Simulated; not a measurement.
# Charge state +1 of V_O (site 1) in Li2TeO3 (C2/m)

Aim: the structure, spin and electronic states of V_O (site 1) in Li2TeO3 (C2/m) with charge +1. The model is a cell of 48 host atoms with 1 O taken out.

Program: an electronic-structure code. Level of theory: plane-wave PAW DFT, LDA; relaxation and single points of a defect supercell at fixed charge in a uniform background. Results are calculated unless marked as measured.

### 1. Set-up

The cell holds 47 atoms: 16 Li, 8 Te and 23 O. Cell: a = 10.618 Å, b = 10.618 Å, c = 13.186 Å, α = 91.9°, β = 91.9°, γ = 127.3°. It derives from Li2TeO3 (space group C2/m). Vacuum lies along c. Nearest the centre at fractional (0.670, 0.670, 0.146): Te41 at 1.87 Å, Li38 at 1.89 Å, Li37 at 1.89 Å, O44 at 2.81 Å, O46 at 2.81 Å, Te5 at 2.87 Å, O9 at 2.96 Å, O11 at 2.96 Å. The cell carries charge +1.

Structure file:

```xyz
47
Lattice="4.7091 -9.5163 -0.0046 4.7091 9.5163 -0.0046 -0.9961 0.0000 13.1484" Properties=species:S:1:pos:R:3
Li    0.9331   -1.5007    0.8900
Li    0.9331    1.5007    0.8900
Li    2.7800   -1.5007   12.2538
Li    2.7800    1.5007   12.2538
Te    3.3060    0.0000    2.1716
Te    0.4071    0.0000   10.9722
O     2.2559    0.0000   11.2258
O     1.4571    0.0000    1.9180
O     3.7214   -1.4215    1.0463
O    -0.0083   -1.4215   12.0975
O     3.7214    1.4215    1.0463
O    -0.0083    1.4215   12.0975
Li    3.2877    3.2575    0.8877
Li    3.2877    6.2588    0.8877
Li    5.1345    3.2575   12.2515
Li    5.1345    6.2588   12.2515
Te    5.6606    4.7581    2.1693
Te    2.7616    4.7581   10.9699
O     4.6105    4.7581   11.2235
O     3.8117    4.7581    1.9157
O     6.0759    3.3366    1.0440
O     2.3463    3.3366   12.0952
O     6.0759    6.1797    1.0440
O     2.3463    6.1797   12.0952
Li    3.2877   -6.2588    0.8877
Li    3.2877   -3.2575    0.8877
Li    5.1345   -6.2588   12.2515
Li    5.1345   -3.2575   12.2515
Te    5.6606   -4.7581    2.1693
Te    2.7616   -4.7581   10.9699
O     4.6105   -4.7581   11.2235
O     3.8117   -4.7581    1.9157
O     6.0759   -6.1797    1.0440
O     2.3463   -6.1797   12.0952
O     6.0759   -3.3366    1.0440
O     2.3463   -3.3366   12.0952
Li    5.6423   -1.5007    0.8854
Li    5.6423    1.5007    0.8854
Li    7.4891   -1.5007   12.2492
Li    7.4891    1.5007   12.2492
Te    8.0151    0.0000    2.1670
Te    5.1162    0.0000   10.9676
O     6.9651    0.0000   11.2212
O     8.4305   -1.4215    1.0417
O     4.7008   -1.4215   12.0929
O     8.4305    1.4215    1.0417
O     4.7008    1.4215   12.0929
```

Screening for the image-charge correction: ε∞ = principal values (1.60, 2.10, 2.36), ε0 = principal values (1.80, 3.21, 4.27), computed on the host (DFPT, PBEsol, on the LDA cell), and a cell off the functional's own equilibrium shifts the ionic part.

The cell's shortest repeat is 9.4 Å.

The run is spin-polarised, with the moment locked to 1 μB.

### 2. Geometry, LDA

Each atom starts 0.05 Å or so off its site in a random direction: a symmetric start keeps its symmetry, and would miss off-centre moves and Jahn–Teller distortions. Forces are taken at the zone centre alone. The cell holds 1 electron fewer than the neutral one, with a uniform background that keeps it neutral on the whole. The electron count is odd, so at least one spin is unpaired; this run locks the moment at 1 μB.

qp1_M1.relax_smeared/input.yaml reads:

```yaml
crystal:
  lattice:
    - [2.35456874, -4.75814005, -0.00229975]
    - [2.35456874, 4.75814005, -0.00229975]
    - [-0.99605354, 0.0, 13.148413]
  atoms:
    - { symbol: Li, position: [0.37017764, 0.05478908, 0.06776224] }
    - { symbol: Li, position: [0.05478908, 0.37017764, 0.06776224] }
    - { symbol: Li, position: [0.94521092, 0.62982236, 0.93223776] }
    - { symbol: Li, position: [0.62982236, 0.94521092, 0.93223776] }
    - { symbol: Te, position: [0.7370288, 0.7370288, 0.16541703] }
    - { symbol: Te, position: [0.2629712, 0.2629712, 0.83458297] }
    - { symbol: O, position: [0.65969119, 0.65969119, 0.85401046] }
    - { symbol: O, position: [0.34030881, 0.34030881, 0.14598954] }
    - { symbol: O, position: [0.95651492, 0.65775926, 0.07986125] }
    - { symbol: O, position: [0.34224074, 0.04348508, 0.92013875] }
    - { symbol: O, position: [0.65775926, 0.95651492, 0.07986125] }
    - { symbol: O, position: [0.04348508, 0.34224074, 0.92013875] }
  supercell: [2, 2, 1]
  defects: [{ vacancy: 43 }]
total_charge: 1
basis:
  ecutwfc: 420
  xc_grid: 2
hamiltonian:
  xc: lda
kpoints:
  mp_grid: { grid: [1, 1, 1] }
magnetization:
  spin_polarized: true
  initial_magnetization: 1
  spin_locking: { lock_magnetization: hard }
scf:
  occupations: { method: fermi_dirac, width: 0.01 }
  max_iter: 80
output:
  forces: true
  charged_corrections:
    epsilon: [[2.36, 0.0, -0.04], [0.0, 2.1, 0.0], [-0.04, 0.0, 1.6]]
    static_epsilon: [[4.27, 0.0, -0.11], [0.0, 3.21, 0.0], [-0.11, 0.0, 1.8]]
relax:
  f_tol: 0.01
  max_steps: 80
  random_displacement: { amplitude: 0.05, seed: 7 }
checkpoint:
  write: "../qp1_M1.relax_smeared.run"
  compress: false
  write_wavefunctions: true
  write_every: 100000
```

Command:

```bash
dft run input.yaml --threads 4 --pin off --max-ram 7536MiB --backend cpu --events-out ev --progress --plain --runs-dir out
```

Numbers of over 12 decimals in the logs are rounded to 6 here.

What it wrote:

```text
[... repeated set-up lines and file paths are left out, and long positions are rounded to six places ...]
Engine: dft, x86_64-unknown-linux-gnu
Pseudopotentials: kind: paw
Pseudopotential: Li, paw, valence charge 3, recommended cutoff 420 eV (normal), Li.paw
Pseudopotential: Te, paw, valence charge 16, recommended cutoff 420 eV (normal), Te.paw
Pseudopotential: O, paw, valence charge 6, recommended cutoff 420 eV (normal), O.paw
Functional definition: SPW92
  exchange = slater_x
  correlation = pw_c
Crystal: 47 atoms, lattice volume = 1178.365 Å³
Basis set: ecut = 420 eV, 23013 PW (Γ), exchange–correlation on 144×144×180 points (8 copies of the dense FFT grid, shifted against one another)
Bands: 204, of which v1, the nominal top of the filled ones, is band 157 counted from 1 (156 counted from 0)
Symmetry: 1 space group operations
k-points: 1
Non-local potential: Li, projectors of the file, l = 0: 3, l = 1: 2, l = 2: 1
Non-local potential: Te, projectors of the file, l = 0: 2, l = 1: 2, l = 2: 2, l = 3: 2
Non-local potential: O, projectors of the file, l = 0: 2, l = 1: 2, l = 2: 1
PAW form: soft (Blöchl's): semilocal exchange-correlation on the pseudo side does not see the compensation charge
PAW frozen core: Te, regenerated for the run's functional, and the local potential with it (the file was generated under x = pbe(κ = 0.804, μ = 0.219515), c = pbe(β = 0.066725))
PAW frozen core: O, regenerated for the run's functional, and the local potential with it (the file was generated under x = pbe(κ = 0.804, μ = 0.219515), c = pbe(β = 0.066725))
PAW one-centre angular grid: Li, 110 points (default); XC on 64 Gauss nodes
PAW one-centre angular grid: Te, 590 points (default); XC on 64 Gauss nodes
PAW one-centre angular grid: O, 110 points (default); XC on 64 Gauss nodes
Initial density: superposition of atomic densities (neutral atoms scaled as one to the charged cell's electrons: chi_scale 0, normalization atom)
Starting moments: Σ|m| = 1 μB on 47 of 47 sites
Initial wavefunctions: pseudopotential atomic-orbital guess
Functional: x = slater, c = lda
SCF iter   1: F=—  HF=-70703.444765 eV  |F-HF|=—  |Δ(HF+E_count)|=         —  Δρ=5.91e-2 (↑5.78e-2 ↓5.91e-2)  dr2=2.43e2  dr2_m=1.21e-1  M=1.000 μB ∫|m|=1.052 μB  β_m=0.30  ethr=3.10e-3  ⟨swp⟩=8.0  Hψ=1814  notcnv=0  defer=40
preconditioner: auto → Resta (q_TF=auto, 2.187 Å⁻¹)  ε∞=2.2  [insulator: Δε(μ)=2.486 eV  Ē_g=12.432 eV  σ=0.010 eV  W_gap=1.00  n_scr=208 (ndim 8)  ℏωp=13.5 eV  f_vac=0.445  D(μ)=0.00/eV (n_scr^D=0)  ε∞_Penn≈2.2  vacuum switching on, ρ_ref=1.1e-2 e/Å³]
spin=Collinear: Resta preconditioning applied to the charge; magnetization (m = ρ↑ − ρ↓) channel mixes plain (no charge-response kernel on spin).
SCF iter   2: F=—  HF=-70641.606850 eV  |F-HF|=—  |Δ(HF+E_count)|=    6.18e1  Δρ=1.82e-2 (↑1.76e-2 ↓1.82e-2)  dr2=3.07e1  dr2_m=7.73e-2  M=1.000 μB ∫|m|=1.047 μB  β_m=0.36  ethr=3.10e-3  ⟨swp⟩=4.0  Hψ=848  notcnv=0  defer=78
SCF iter   3: F=—  HF=-70633.557421 eV  |F-HF|=—  |Δ(HF+E_count)|=    8.05e0  Δρ=1.14e-2 (↑1.13e-2 ↓1.14e-2)  dr2=3.31e0  dr2_m=4.19e-2  M=1.000 μB ∫|m|=1.036 μB  β_m=0.54  ethr=3.10e-3  ⟨swp⟩=3.0  Hψ=627  notcnv=0  defer=83
SCF iter   4: F=—  HF=-70632.614081 eV  |F-HF|=—  |Δ(HF+E_count)|=   9.43e-1  Δρ=3.20e-3 (↑3.20e-3 ↓3.10e-3)  dr2=6.97e-1  dr2_m=2.91e-3  M=1.000 μB ∫|m|=1.061 μB  β_m=0.58  ethr=1.06e-3  ⟨swp⟩=3.5  Hψ=653  notcnv=0  defer=82
SCF iter   5: F=—  HF=-70632.516402 eV  |F-HF|=—  |Δ(HF+E_count)|=   9.77e-2  Δρ=2.06e-3 (↑1.80e-3 ↓2.06e-3)  dr2=1.74e-1  dr2_m=1.15e-3  M=1.000 μB ∫|m|=1.045 μB  β_m=0.49  ethr=2.23e-4  ⟨swp⟩=4.0  Hψ=539  notcnv=0  defer=82
SCF iter   6: F=—  HF=-70632.489732 eV  |F-HF|=—  |Δ(HF+E_count)|=   2.67e-2  Δρ=5.66e-4 (↑4.44e-4 ↓5.66e-4)  dr2=1.59e-2  dr2_m=2.24e-4  M=1.000 μB ∫|m|=1.048 μB  β_m=0.60  ethr=5.56e-5  ⟨swp⟩=3.0  Hψ=605  notcnv=0  defer=82
SCF iter   7: F=—  HF=-70632.489112 eV  |F-HF|=—  |Δ(HF+E_count)|=   6.19e-4  Δρ=3.26e-4 (↑2.60e-4 ↓3.26e-4)  dr2=5.87e-3  dr2_m=5.85e-5  M=1.000 μB ∫|m|=1.051 μB  β_m=0.50  ethr=5.08e-6  ⟨swp⟩=4.5  Hψ=604  notcnv=0  defer=82
SCF iter   8: F=—  HF=-70632.488285 eV  |F-HF|=—  |Δ(HF+E_count)|=   8.28e-4  Δρ=1.20e-4 (↑8.88e-5 ↓1.20e-4)  dr2=8.07e-4  dr2_m=1.26e-5  M=1.000 μB ∫|m|=1.051 μB  β_m=0.53  ethr=1.88e-6  ⟨swp⟩=2.0  Hψ=519  notcnv=0  defer=82
SCF iter   9: F=—  HF=-70632.488478 eV  |F-HF|=—  |Δ(HF+E_count)|=   1.93e-4  Δρ=6.56e-5 (↑5.38e-5 ↓6.56e-5)  dr2=1.85e-4  dr2_m=2.75e-6  M=1.000 μB ∫|m|=1.051 μB  β_m=0.52  ethr=2.58e-7  ⟨swp⟩=3.5  Hψ=575  notcnv=0  defer=82
SCF iter  10: F=—  HF=-70632.488483 eV  |F-HF|=—  |Δ(HF+E_count)|=   5.22e-6  Δρ=3.12e-5 (↑2.64e-5 ↓3.12e-5)  dr2=4.25e-5  dr2_m=6.16e-7  M=1.000 μB ∫|m|=1.051 μB  β_m=0.44  ethr=5.90e-8  ⟨swp⟩=2.0  Hψ=564  notcnv=0  defer=82
SCF iter  11: F=—  HF=-70632.488476 eV  |F-HF|=—  |Δ(HF+E_count)|=   6.34e-6  Δρ=8.48e-6 (↑7.86e-6 ↓8.48e-6)  dr2=2.23e-6  dr2_m=9.01e-8  M=1.000 μB ∫|m|=1.051 μB  β_m=0.49  ethr=7.99e-10  ⟨swp⟩=3.0  Hψ=1375  notcnv=0
SCF iter  12: F=—  HF=-70632.488477 eV  |F-HF|=—  |Δ(HF+E_count)|=   5.95e-7  Δρ=3.52e-6 (↑3.31e-6 ↓3.52e-6)  dr2=3.24e-7  dr2_m=1.74e-8  M=1.000 μB ∫|m|=1.051 μB  β_m=0.49  ethr=7.13e-10  ⟨swp⟩=3.0  Hψ=928  notcnv=0
SCF iter  13: F=-70632.488477 eV  HF=-70632.488477 eV  |F-HF|=6.77e-9  |Δ(HF+E_count)|=   5.07e-8  Δρ=1.54e-6 (↑1.54e-6 ↓1.50e-6)  dr2=5.31e-8  dr2_m=3.88e-9  M=1.000 μB ∫|m|=1.051 μB  ethr=1.03e-10  ⟨swp⟩=3.0  Hψ=899  notcnv=0
SCF 1 converged in 13 iterations: F = -70632.488477 eV  dr2 = 5.31e-8
  greatest PAW one-centre occupation: 1.000 electrons in one spin orbital (limit 2), on the Li atom at site 12 (counted from 0), in its partial waves of l = 0
relax step   1: F+E_penalty+E_count = -70632.48847705 eV  Δ(F+E_penalty+E_count) = +0.000e0 eV  max|allowed force component| = 3.015e0 eV/Å  Δτ_max = 0.0000 Å  (13 SCF iters, dr2 threshold 2.50e-6 eV, accepted)
[... the SCF cycles and remarks between the steps are left out from here to the last step ...]
relax step   2: F+E_penalty+E_count = -70633.64981330 eV  Δ(F+E_penalty+E_count) = -1.161e0 eV  max|allowed force component| = 7.089e-1 eV/Å  Δτ_max = 0.1752 Å  (8 SCF iters, dr2 threshold 1.00e-4 eV, accepted)
relax step   3: F+E_penalty+E_count = -70633.73718559 eV  Δ(F+E_penalty+E_count) = -8.737e-2 eV  max|allowed force component| = 8.198e-1 eV/Å  Δτ_max = 0.1908 Å  (8 SCF iters, dr2 threshold 3.14e-5 eV, accepted)
relax step   4: F+E_penalty+E_count = -70633.91236166 eV  Δ(F+E_penalty+E_count) = -1.752e-1 eV  max|allowed force component| = 3.128e-1 eV/Å  Δτ_max = 0.1514 Å  (8 SCF iters, dr2 threshold 4.20e-5 eV, accepted)
relax step   5: F+E_penalty+E_count = -70633.91660767 eV  Δ(F+E_penalty+E_count) = -4.246e-3 eV  max|allowed force component| = 1.364e-1 eV/Å  Δτ_max = 0.0857 Å  (8 SCF iters, dr2 threshold 1.42e-5 eV, accepted)
relax step   6: F+E_penalty+E_count = -70633.93288270 eV  Δ(F+E_penalty+E_count) = -1.628e-2 eV  max|allowed force component| = 6.686e-2 eV/Å  Δτ_max = 0.0601 Å  (8 SCF iters, dr2 threshold 2.71e-6 eV, accepted)
relax step   7: F+E_penalty+E_count = -70633.93487131 eV  Δ(F+E_penalty+E_count) = -1.989e-3 eV  max|allowed force component| = 9.374e-3 eV/Å  Δτ_max = 0.0165 Å  (7 SCF iters, dr2 threshold 8.50e-7 eV, accepted)
iter 1 solved again at ethr=4.04e-11 eV; its pass at ethr=3.10e-3 eV (dr2=1.26e-7 eV) is discarded
SCF iter   1: F=—  HF=-70633.934871 eV  |F-HF|=—  |Δ(HF+E_count)|=         —  Δρ=1.92e-6 (↑1.92e-6 ↓1.90e-6)  dr2=1.26e-7  dr2_m=2.30e-9  M=1.000 μB ∫|m|=1.046 μB  β_m=0.30  ethr=4.04e-11  ⟨swp⟩=1.0  Hψ=1136  notcnv=0  defer=82
iter 2 did not close the SCF: its close was put off for a magnetic moment that had not settled (scf_convergence_deferred on its scf_iter line)
SCF iter   2: F=-70633.934871 eV  HF=-70633.934871 eV  |F-HF|=7.71e-9  |Δ(HF+E_count)|=   8.31e-9  Δρ=1.08e-6 (↑1.08e-6 ↓9.42e-7)  dr2=2.47e-8  dr2_m=1.04e-9  M=1.000 μB ∫|m|=1.046 μB  β_m=0.34  ethr=3.19e-11  ⟨swp⟩=2.0  Hψ=1090  notcnv=0
iter 3 did not close the SCF: its close was put off for a magnetic moment that had not settled (scf_convergence_deferred on its scf_iter line)
SCF iter   3: F=-70633.934871 eV  HF=-70633.934871 eV  |F-HF|=5.15e-9  |Δ(HF+E_count)|=   4.48e-9  Δρ=7.47e-7 (↑7.47e-7 ↓6.40e-7)  dr2=1.23e-8  dr2_m=4.85e-10  M=1.000 μB ∫|m|=1.046 μB  β_m=0.67  ethr=7.88e-12  ⟨swp⟩=2.0  Hψ=816  notcnv=0
SCF iter   4: F=-70633.934871 eV  HF=-70633.934871 eV  |F-HF|=3.27e-9  |Δ(HF+E_count)|=   6.52e-9  Δρ=3.13e-7 (↑2.79e-7 ↓3.13e-7)  dr2=3.81e-9  dr2_m=1.42e-11  M=1.000 μB ∫|m|=1.046 μB  ethr=3.92e-12  ⟨swp⟩=1.5  Hψ=928  notcnv=0
SCF 8 converged in 4 iterations: F = -70633.934871 eV  dr2 = 3.81e-9
relax step   8: F+E_penalty+E_count = -70633.93487137 eV  Δ(F+E_penalty+E_count) = -6.460e-8 eV  max|allowed force component| = 9.437e-3 eV/Å  Δτ_max = 0.0000 Å  (4 SCF iters, accepted)
NSCF: frozen V_eff on 1 k-points
the band table was solved once a step of the walk had ended and its energy, with any forces and stress, was formed, with the checks that follow a solve (1888 applications of the Hamiltonian). They found nothing against the state; [...]
SCF converged after 4 iterations
Magnetization: 1.0000 μB (157.0000 up, 156.0000 down)
Absolute magnetization: 1.0497 μB (∫|ρ↑−ρ↓|, with the PAW one-centre terms)
Spin contamination: 0.0010 ħ² per cell (⟨S²⟩ above its minimum at these occupations)
Per-site moments (μB) at R_I (Å): [(0.00155048, 0.767148), (0.00155033, 0.767244), (-1.077648828588924e-5, 0.768282), [... 44 left out ...]
Free energy (F): -70633.934871 eV
Harris-Foulkes:  -70633.934871 eV  (|F-HF|=3.27e-9)
Internal energy: -70633.934871 eV  (E = F + TS)
E sigma→0 (E₀):  -70633.934871 eV
Fermi energy:    0.291308 (↑ 1.383111, ↓ -0.091174) eV
--- Per-component energies (eV) ---
  E_band       = -5703.544137
  E_kinetic    = 5847.823194
  E_local      = -87068.038576  (includes V_loc(G=0)·N_el)
  E_nonlocal   = -1806.655113
  E_hartree    = 42320.158432
  E_xc         = -2826.149423
  E_vxc        = -3203.283108  (∫ρ·V_xc dr)
  E_paw        = -39778.246563  (= ΣΔE_a)
  E_vpaw       = -4113.760712  (= ΣTr[D̂ρ^β])
  E_aug_tail   = 0.055565  (compensation charges beyond the density's cutoff)
  E_ewald      = 12669.459128
  E_core_change = 7.658484  (= ΣΔE_core)
  E_smearing   = -0.000000  (= −TS)
  E_closure    = 0.000000  (closes the sum)
  E_deformation_potential = 7.263988  (in the stress; not in F)
  Σ components = -70633.934871   (vs F -70633.934871, Δ=0.00e0)
--- Forces (eV/Å), atoms counted from 1 ---
  atom   1  Li     0.00943720    -0.00100229    -0.00146916
  atom   2  Li     0.00806695     0.00161974    -0.00012084
  [... 2 atoms left out ...]
  atom   5  Te     0.00347027     0.00055231    -0.00195056
  [... 3 atoms left out ...]
  atom   9  O     -0.00214155     0.00224213    -0.00074865
  [... 1 atom left out ...]
  atom  11  O     -0.00135806    -0.00300536    -0.00094558
  [... 25 atoms left out ...]
  atom  37  Li    -0.00085964     0.00402183    -0.00122386
  atom  38  Li    -0.00047153    -0.00296202    -0.00202057
  [... 2 atoms left out ...]
  atom  41  Te    -0.00619297    -0.00036750    -0.00068951
  [... 2 atoms left out ...]
  atom  44  O     -0.00323576     0.00136825    -0.00013639
  atom  45  O      0.00304538     0.00220412     0.00422926
  atom  46  O     -0.00288182    -0.00192085    -0.00026164
  atom  47  O      0.00236050    -0.00380866     0.00320788
  max |Σ_I F_I| component: 2.39e-5 eV/Å
--- Charged-cell corrections in eV (Makov–Payne, q = +1.000 e, ε = [[4.270, 0.000, -0.110], [0.000, 3.210, 0.000], [-0.110, 0.000, 1.800]]) ---
  F (periodic)     = -70633.934871  (uncorrected; the corrections below are reported, never added to it)
  E_corr1          = +0.532165  (monopole, q²α_M/2ε̄L, of the cell on which ε is isotropic)
  F Makov-Payne    = -70633.402706  (F + E_corr1; no measured alignment; for a localised charge, not one spread in a band: unchecked)
  no potential alignment in this run, which stands beside a crystal: run the host's input off dft write-host-input, and read the two finished runs by dft place-levels (neither reads a slab, a wire or a sheet, whose cell leaves a vacuum)
--- Band table (eV) ---
  k-point 0 ↑: bands = ["-42.6590", "-42.6574", "-42.0347", "-42.0281", [... 196 left out ...] "8.2681", "8.3848", "8.5672", "8.6605"]
  k-point 0 ↓: bands = ["-42.6563", "-42.6547", "-42.0318", "-42.0252", [... 196 left out ...] "8.2756", "8.4327", "8.5975", "8.6887"]
--- Relaxed structure (8 steps of the walk, 8 accepted, 0 SCFs on fresh bases) ---
  F+E_penalty+E_count = -70633.93487137 eV   max|allowed force component| = 9.437e-3 eV/Å
  atoms:
    - { symbol: Li, position: [0.182321, 0.021620, 0.062613] }
    - { symbol: Li, position: [0.022610, 0.181660, 0.062727] }
    [... 2 atoms left out ...]
    - { symbol: Te, position: [0.362033, 0.361116, 0.168673] }
    [... 3 atoms left out ...]
    - { symbol: O, position: [0.488353, 0.339614, 0.086846] }
    [... 1 atom left out ...]
    - { symbol: O, position: [0.340274, 0.487420, 0.087010] }
    [... 25 atoms left out ...]
    - { symbol: Li, position: [0.693696, 0.518716, 0.062888] }
    - { symbol: Li, position: [0.519373, 0.692776, 0.063108] }
    [... 2 atoms left out ...]
    - { symbol: Te, position: [0.878662, 0.877848, 0.165944] }
    [... 2 atoms left out ...]
    - { symbol: O, position: [0.970546, 0.819399, 0.078296] }
    - { symbol: O, position: [0.673330, 0.524047, 0.922864] }
    - { symbol: O, position: [0.820316, 0.969929, 0.078415] }
    - { symbol: O, position: [0.524877, 0.672529, 0.923098] }
```

Run time: 54 s. Hardware: 4 threads of Intel Xeon Platinum 8375C at 2.90GHz (Ice Lake), shared host; peak memory 1.7 GiB.

[end of part 1 of 2]

[Logs are printed without paths, hosts, clocks, repeated set-up lines and the standing remarks that a program may print on its own settings, such as how far it seeks lower states.]

[Hosts, paths, dates, database ids (printed as entryN), source tags and the programs' standing remarks are cut or masked in the printed files.]

[A defect's name tells the site on which it was built; relaxed atoms can leave that site.]

[For some hosts the program warned that the k-mesh of the response run may be too coarse for force constants and the static dielectric constant; such warnings are not shown here.]
